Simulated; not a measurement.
# SnO2 (Cassiterite, P4_2/mnm): phonons and vibrational spectra

Wanted: phonon frequencies of SnO2 (Cassiterite, P4_2/mnm) and what follows from them.

Calculated with an electronic-structure code; DFT PBE, scalar-relativistic, plane waves, PAW.

Experimental background.

“Experimental TDPAC and Theoretical DFT Study of Structural, Electronic, and Hyperfine Properties in (111In-->) 111Cd-Doped SnO2 Semiconductor: Ab Initio Modeling of the Electron-Capture-Decay After-Effects Phenomenon” (2018, arxiv:1804.02786) quotes from earlier work for SnO2, rutile (undoped SnO2, earlier work): lattice constant a (a = b) 4.7374 ± 0.0001 Å [Literature value quoted as input for the supercell; measurement temperature not stated]; lattice constant c 3.1864 ± 0.0001 Å [Literature value quoted as input for the supercell; measurement temperature not stated].

“Tunable Transparent Conductors Based on SnO2: Theoretical and Experimental Studies of Codoping” (2024, pmc:11656248) quotes from earlier work for SnO2, rutile (undoped SnO2, value from earlier experiment): band gap (band gap of undoped SnO2, quoted experimental value) about 3.6 eV [Literature value quoted in passing in the theory part as a benchmark; sample form …].

“Surface-enhanced Raman scattering of SnO2 bulk material and colloidal solutions” (2011, arxiv:1112.1813) reports for SnO2, rutile, by micro-Raman, 632.8 nm (hot-pressed pellet of micrometric powder, no silver): Raman mode (Eg) about 478 cm⁻¹ [hot-pressed pellet of commercial micrometric powder, polycrystalline]; Raman mode (B2g) about 776 cm⁻¹ [hot-pressed pellet of commercial micrometric powder, polycrystalline].

This is a report of a sequence of runs, with most program output left out.

## (1) Starting point

Symmetry: P4_2/mnm, No. 136, tetragonal system. Conventional cell: a = 4.738 Å, b = 4.738 Å, c = 3.187 Å, α = 90.00°, β = 90.00°, γ = 90.00°. Sn has 6 O at 2.05 to 2.06 Å nearest. O has 3 Sn at 2.05 to 2.06 Å nearest. Farther neighbours and most contacts between anions are not listed.

## (2) Coarse relaxation

The start is far from rest, so a relaxation with loose tolerances brings it close first.

input.yaml reads:

```yaml
crystal:
  lattice:
    - [4.738, 0.0, 0.0]
    - [0.0, 4.738, 0.0]
    - [0.0, 0.0, 3.1865]
  atoms:
    - { symbol: Sn, position: [0.0, 0.0, 0.0] }
    - { symbol: Sn, position: [0.5, 0.5, 0.5] }
    - { symbol: O, position: [0.3071, 0.3071, 0.0] }
    - { symbol: O, position: [0.1929, 0.8071, 0.5] }
    - { symbol: O, position: [0.6929, 0.6929, 0.0] }
    - { symbol: O, position: [0.8071, 0.1929, 0.5] }
kpoints:
  mp_grid: { grid: [4, 4, 6] }
hamiltonian:
  xc: pbe
scf:
  occupations: { method: gaussian, width: 0.1 }
output:
  forces: true
  stress: true
  eigenvalues: true
relax:
  adjacent_minimum: "off"
  f_tol: 0.05
  max_steps: 80
  cell: { stress_tol: 0.5 }
```

Command:

```bash
dft run input.yaml --threads 4 --pin off --max-ram 14336MiB --backend cpu --events-out ev --progress --plain --runs-dir out
```

Run time: 5.7 s. Hardware: 4 threads of Arm Neoverse V1, shared host; peak memory 0.4 GiB; 20 s of CPU time.

Step by step:

```csv
step,energy less that of the first step (eV),largest force component (eV/Å),pressure (GPa),volume (Å³)
1,0.0000,0.1943,11.07,71.53
2,-0.1044,0.0220,0.36,75.12
3,-0.1041,0.0323,-0.04,75.25
4*,-0.1283,0.0320,0.43,75.25
5,-0.1280,0.0012,0.01,75.44
6*,-0.1290,0.0014,0.02,75.44
```

Relaxation steps marked * repeat the geometry before them on a plane-wave basis chosen anew for their cell, so energy and pressure can jump there.

Forces are held to the 16 operations that the run works with; a distortion that breaks them can't arise in this run.

```csv
"conventional cell, symmetrised",before,after,change
a (Å),4.738,4.826,+1.9 %
b (Å),4.738,4.826,+1.9 %
c (Å),3.187,3.239,+1.6 %
volume (Å³/atom),11.92,12.57,+5.5 %
```

The relaxed structure:

```cif
data_structure
_symmetry_space_group_name_H-M 'P 1'
_symmetry_Int_Tables_number 1
_cell_length_a 4.8263
_cell_length_b 4.8263
_cell_length_c 3.2385
_cell_angle_alpha 90.000
_cell_angle_beta 90.000
_cell_angle_gamma 90.000
_cell_volume 75.44
loop_
_atom_site_label
_atom_site_type_symbol
_atom_site_fract_x
_atom_site_fract_y
_atom_site_fract_z
_atom_site_occupancy
Sn1 Sn 0.00000 0.00000 0.00000 1
Sn2 Sn 0.50000 0.50000 0.50000 1
O3 O 0.30657 0.30657 0.00000 1
O4 O 0.19343 0.80657 0.50000 1
O5 O 0.69343 0.69343 0.00000 1
O6 O 0.80657 0.19343 0.50000 1
```

A gap read on the k-mesh alone can miss the band edges.

This step gave:

* pressure: 0.02247 GPa
* volume per atom: 12.57 Å³
* gap on the k-mesh: 0.6820 eV
* direct gap on mesh: 0.6820 eV

In this step the volume went from 11.92 to 12.57 Å³/atom.

## (3) Bringing the structure to rest

Harmonic phonons are second derivatives at a point where the forces vanish, and they are wanted at zero stress, so atoms and cell are relaxed first.

input.yaml reads:

```yaml
crystal:
  lattice:
    - [4.8263024889, 0.0, 0.0]
    - [0.0, 4.8263024889, 0.0]
    - [0.0, 0.0, 3.2385456091]
  atoms:
    - { symbol: Sn, position: [0.0, 0.0, 0.0] }
    - { symbol: Sn, position: [0.5, 0.5, 0.5] }
    - { symbol: O, position: [0.3065654529, 0.3065654529, 0.0] }
    - { symbol: O, position: [0.1934345471, 0.8065654529, 0.5] }
    - { symbol: O, position: [0.6934345471, 0.6934345471, 0.0] }
    - { symbol: O, position: [0.8065654529, 0.1934345471, 0.5] }
kpoints:
  mp_grid: { grid: [6, 6, 8] }
hamiltonian:
  xc: pbe
scf:
  occupations: { method: gaussian, width: 0.02 }
output:
  forces: true
  stress: true
  eigenvalues: true
  write_density: true
  write_potential: true
  elf: true
  volumetric_format: npy
relax:
  adjacent_minimum: "off"
  f_tol: 0.005
  max_steps: 80
  cell: { stress_tol: 0.05 }
```

Wall time 6.2 s (4 threads); peak memory 0.45 GiB; 23 s of CPU time.

Little changed from the start: no atom moved by 0.005 Å and no cell edge by 0.1 %.

Numbers from this step:

| Item | Value |
| --- | --- |
| pressure | 0.003137 GPa |
| gap on the k-mesh | 0.6802 eV |
| volume per atom | 12.58 Å³ |
| direct gap on mesh | 0.6802 eV |

Electrostatic potential energy in the ab plane at fractional z = 0.000, with atoms of Sn and O within 0.2 Å of it. With pseudopotentials it is smooth inside the atoms' cores, unlike the true potential.

Ten even steps from '_' (-34 eV) to '@' (29 eV), each cell a mean:
```
@@##==++############**==++@@
++====**############**++==++
==++**##########**--::++++==
****############--____::****
##############**::____--####
##############**++::--**####
##############******########
######**==++**##############
####**::__..++##############
####++______==##############
++**++::__::**##########**++
====++++++**##########**====
%%**==**############**++==##
@@%%==++############**==++@@
```
Columns run along a (4.8 Å; values clipped at the 3rd and 97th percentile), rows up along b (4.8 Å). Atoms in or near the plane, at fractional coordinates: Sn at (0.00, 0.00), O at (0.31, 0.31), O at (0.69, 0.69).

Valence density in the ab plane at fractional z = 0.000, with atoms of Sn and O within 0.2 Å of it. It is the smooth field of the valence electrons, not physical close to the nuclei.

Ten steps, logarithmic in the rise over the least value, from '_' (0 e/Å³) to '@' (15 e/Å³), each cell a mean:
```
@@##==..__________....--**%%
**++--..______..::------==**
--::..________::==****==----
..__________..--**%%##**--..
____________..--**%%%%**--..
____________..::==****==::__
____....::::....::----::..__
____::==++==--........______
__..==**##**==::____________
..::==##%%##++::____________
::::==**##**==..________....
++==--======::..______..--==
%%**==::::..__________::++##
@@%%++::..__________..--**@@
```
Columns run along a (4.8 Å), rows up along b (4.8 Å). Atoms in or near the plane, at fractional coordinates: Sn at (0.00, 0.00), O at (0.31, 0.31), O at (0.69, 0.69).

ELF in the ab plane at fractional z = 0.000, with atoms of Sn and O within 0.2 Å of it. It is the smooth field of the valence electrons, not physical close to the nuclei.

Ten even steps from '0' (0.00) to '9' (0.83), each cell a mean:
```
00210000232210
12210004787421
22100027999842
11000038966972
00000027966983
00011114899972
01366411478740
03899841123200
15997884100000
15984796100000
13798996100011
22479983000122
01235531001220
00211100001210
```
Columns run along a (4.8 Å), rows up along b (4.8 Å). Atoms in or near the plane, at fractional coordinates: Sn at (0.00, 0.00), O at (0.31, 0.31), O at (0.69, 0.69).

In this step the volume went from 12.57 to 12.58 Å³/atom.

## (4) Relaxing to small forces for the phonons

Phonons need a cell at rest on their own settings, so the relaxation is repeated with tight tolerances on forces and stress on the k mesh and occupations of the first response run.

input.yaml reads:

```yaml
crystal:
  lattice:
    - [4.827419528, 0.0, 0.0]
    - [0.0, 4.827419528, 0.0]
    - [0.0, 0.0, 3.2380692506]
  atoms:
    - { symbol: Sn, position: [0.0, 0.0, 0.0] }
    - { symbol: Sn, position: [0.5, 0.5, 0.5] }
    - { symbol: O, position: [0.3065442703, 0.3065442703, 0.0] }
    - { symbol: O, position: [0.1934557297, 0.8065442703, 0.5] }
    - { symbol: O, position: [0.6934557297, 0.6934557297, 0.0] }
    - { symbol: O, position: [0.8065442703, 0.1934557297, 0.5] }
kpoints:
  mp_grid: { grid: [6, 6, 8] }
hamiltonian:
  xc: pbe
scf:
  occupations: { method: fixed }
output:
  forces: true
  stress: true
  eigenvalues: true
relax:
  adjacent_minimum: "off"
  f_tol: 0.001
  max_steps: 60
  cell: { stress_tol: 0.01 }
```

Run time: 12 s. Hardware: 4 threads; peak memory 0.44 GiB.

Little changed from the start: no atom moved by 0.005 Å and no cell edge by 0.1 %.

This step gave:

```yaml
pressure: 3.58e-4 GPa
```

The largest force component left is 0.81 meV/Å and the pressure is 0.000 GPa, within the tolerances set. The cell now holds 12.58 Å³/atom.

## (5) Linear response at the zone centre

The zone centre is the only wavevector solved here; it holds the modes that light can see, as far as symmetry allows. No field response is asked.

input.yaml reads:

```yaml
crystal:
  lattice:
    - [4.8273977912, 0.0, 0.0]
    - [0.0, 4.8273977912, 0.0]
    - [0.0, 0.0, 3.2382126234]
  atoms:
    - { symbol: Sn, position: [0.0, 0.0, 0.0] }
    - { symbol: Sn, position: [0.5, 0.5, 0.5] }
    - { symbol: O, position: [0.3065711039, 0.3065711039, 0.0] }
    - { symbol: O, position: [0.1934288961, 0.8065711039, 0.5] }
    - { symbol: O, position: [0.6934288961, 0.6934288961, 0.0] }
    - { symbol: O, position: [0.8065711039, 0.1934288961, 0.5] }
kpoints:
  mp_grid: { grid: [6, 6, 8] }
hamiltonian:
  xc: pbe
scf:
  occupations: { method: fixed }
output:
  eigenvalues: true
phonons:
  method: dfpt
```

Run time: 35 s. Hardware: 4 threads; peak memory 1.1 GiB; 2.2 min of CPU time.

This step gave:

| Property | Result |
| --- | --- |
| sum-rule residual before enforcement | 2.96e-5 eV/Å² |
| point group | 4/mmm |
| highest optical mode at the zone centre (no LO-TO term) | 706.1 cm⁻¹ |
| lowest optical zone-centre mode | 110.1 cm⁻¹ |

Without the LO-TO term. Patterns of degenerate modes are one choice out of their space. Modes at Γ, with each element's share of the kinetic energy:

```csv
mode,frequency (cm⁻¹),symmetry,Sn %,O %
1,0.0,acoustic,79,21
2,0.0,acoustic,79,21
3,0.0,acoustic,79,21
4,110.1,B1g,0,100
5,141.0,B1u,92,8
6,219.9,Eu,20,80
7,219.9,Eu,20,80
8,260.3,Eu,93,7
9,260.3,Eu,93,7
10,340.4,A2g,0,100
11,429.6,A2u,21,79
12,437.1,Eg,0,100
13,437.1,Eg,0,100
14,526.2,B1u,8,92
15,547.7,Eu,8,92
16,547.7,Eu,8,92
17,583.3,A1g,0,100
18,706.1,B2g,0,100
```

Displacements in mode 4 (110.1 cm⁻¹), the largest set to 1:
```
Sn1  0.00  0.00  0.00
Sn2  0.00  0.00  0.00
O3   1.00 -1.00  0.00
O4  -1.00 -1.00  0.00
O5  -1.00  1.00  0.00
O6   1.00  1.00  0.00
```

Displacements in mode 8 (260.3 cm⁻¹), the largest set to 1:
```
Sn1  0.05 -0.95  0.00
Sn2 -0.31  1.00  0.00
O3   0.51 -0.26  0.00
O4   0.45  0.08  0.00
O5   0.51 -0.26  0.00
O6   0.45  0.08  0.00
```

Before it was imposed, the acoustic sum rule was missed by 3.0e-5 eV/Å². Small misses are needed for a sound result but don't prove that mesh and cutoff are converged. The lowest optical mode is real, 110 cm⁻¹.

## (6) What came out

```yaml
space_group_after_relaxation_within_0p01_a: P4_2/mnm
volume_per_atom: 12.6 Å³
gap_on_the_k_mesh: 0.680 eV
highest_optical_mode_at_the_zone_centre_no_lo_to_term: 706 cm⁻¹
lowest_optical_zone_centre_mode: 110 cm⁻¹
imaginary_modes_at_gamma_the_only_wavevector_solved: none
```

In words: The structure is stable against zone-centre distortions, since no mode there is imaginary; other wavevectors were not solved, so zone-boundary instabilities are untested. Without the field, the optical modes at Γ span 110 to 706 cm⁻¹. No dispersion was computed. The highest mode in this list at Γ, 706.1 cm⁻¹, is mostly motion of O (100 % of the kinetic energy). Spin-orbit coupling is left out, which can matter for the heavy elements here. These are harmonic frequencies at zero temperature: anharmonic shifts, linewidths and thermal expansion are left out.

Computed beside measured:

| quantity | measured | PBE, PAW |
| --- | --- | --- |
| lattice constant a (Å) | 4.7374 | 4.827 (+1.9 %) |
| lattice constant c (Å) | 3.1864 | 3.238 (+1.6 %) |
| band gap (least gap) (eV) | 3.6 | 0.68 (-2.92 eV) |
| Raman mode, Eg (cm⁻¹) | 478 | 437 (-8.6 %) |
| Raman mode, B2g (cm⁻¹) | 776 | 706 (-9.0 %) |

Measured values from arxiv:1804.02786 (2018), pmc:11656248 (2024) and arxiv:1112.1813 (2011).

How well it matches: The lattice constant a is off by +1.9 %: a clear miss. The lattice constant c is off by +1.6 %: fair agreement. The band gap is off by -2.92 eV. Local and semilocal functionals usually give gaps below the measured ones. Spin-orbit coupling, left out here, can change the gap with such heavy elements. Zero-point and thermal motion shift the measured gap. The Raman mode is off by -8.6 %: a clear miss. The Raman mode is off by -9.0 %: a clear miss. The grades are ours: good and fair within 0.7 and 1.5 % for the lattice constant a, 0.8 and 2 % for the lattice constant c and 3 and 7 % for the Raman mode. For lattice constants and Raman mode the calculation has a static lattice, without zero-point motion or thermal expansion. As a rule both would widen the computed cell, so the excess over experiment is if anything larger than shown.

[Logs are printed without paths, hosts, clocks, repeated set-up lines and the standing remarks that a program may print on its own settings, such as how far it seeks lower states.]

[Hosts, paths, dates, database ids (printed as entryN), source tags and the programs' standing remarks are cut or masked in the printed files.]
